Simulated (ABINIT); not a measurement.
An input for ABINIT 10.8.3 (SnS2 (P-3m1)):

```
acell 3*1.0 Angstrom
rprim 
  3.645599877581 0.000000028408 0.000000000000
  -1.822799963392 3.157182091815 0.000000000000
  0.000000000000 0.000000000000 5.893400000000
ntypat 2
znucl 50 16
natom 3
typat 1 2 2
xred 
  0.000000000000 0.000000000000 0.000000000000
  0.333333333333 0.666666666667 0.252321583226
  0.666666666667 0.333333333333 0.747678416774
pp_dirpath "pseudos"
pseudos "Sn.upf, S.upf"
ecut 38
ngkpt 3 3 2
nshiftk 1
shiftk 0 0 0
kptopt 1
chksymbreak 0
istwfk *1
occopt 1
irdwfk 1
optdriver 4
nband 219
gwcalctyp 0
ecutsigx 38
symsigma 1
nkptgw 2
kptgw 
  0.0000000000 0.0000000000 0.0000000000
  0.3333333333 0.0000000000 0.5000000000
bdgw 
  15 19
  16 19
ecuteps 7
irdscr 1
ppmodel 1
ppmfrq 30 eV
indata_prefix "in"
outdata_prefix "out"
tmpdata_prefix "tmp"
```

```sh
OMP_NUM_THREADS=1 mpirun -n 4 abinit run.abi > log
```

Question: Estimate wall time and host memory on 4 MPI ranks of Intel Xeon Platinum 8259CL at 2.50GHz (Skylake/Cascade Lake), shared host.

It took 42 s; on shared hardware allow 21 s to 83 s. Peak host memory was 1.2 GiB.

[Paths, hosts, dates, memory and timing lines, banners, echoed tables and standing remarks are left out of the program output.]

[Logs are printed without paths, hosts, clocks, repeated set-up lines and the standing remarks that a program may print on its own settings, such as how far it seeks lower states.]

[Runs of the session that timed out or met a known fault of the program may be left out.]

[Hosts, paths, dates, database ids (printed as entryN), source tags and the programs' standing remarks are cut or masked in the printed files.]

[G0W0 gaps are taken among the corrected bands and points alone; a level outside them can change the order at an edge.]

[Where the unnamed code stands beside ABINIT at settings called matched, ABINIT's density can come from a denser mesh and the files from another edition; pairs whose starting gaps differed by over 0.03 eV were left out, so agreement reads better than it is.]
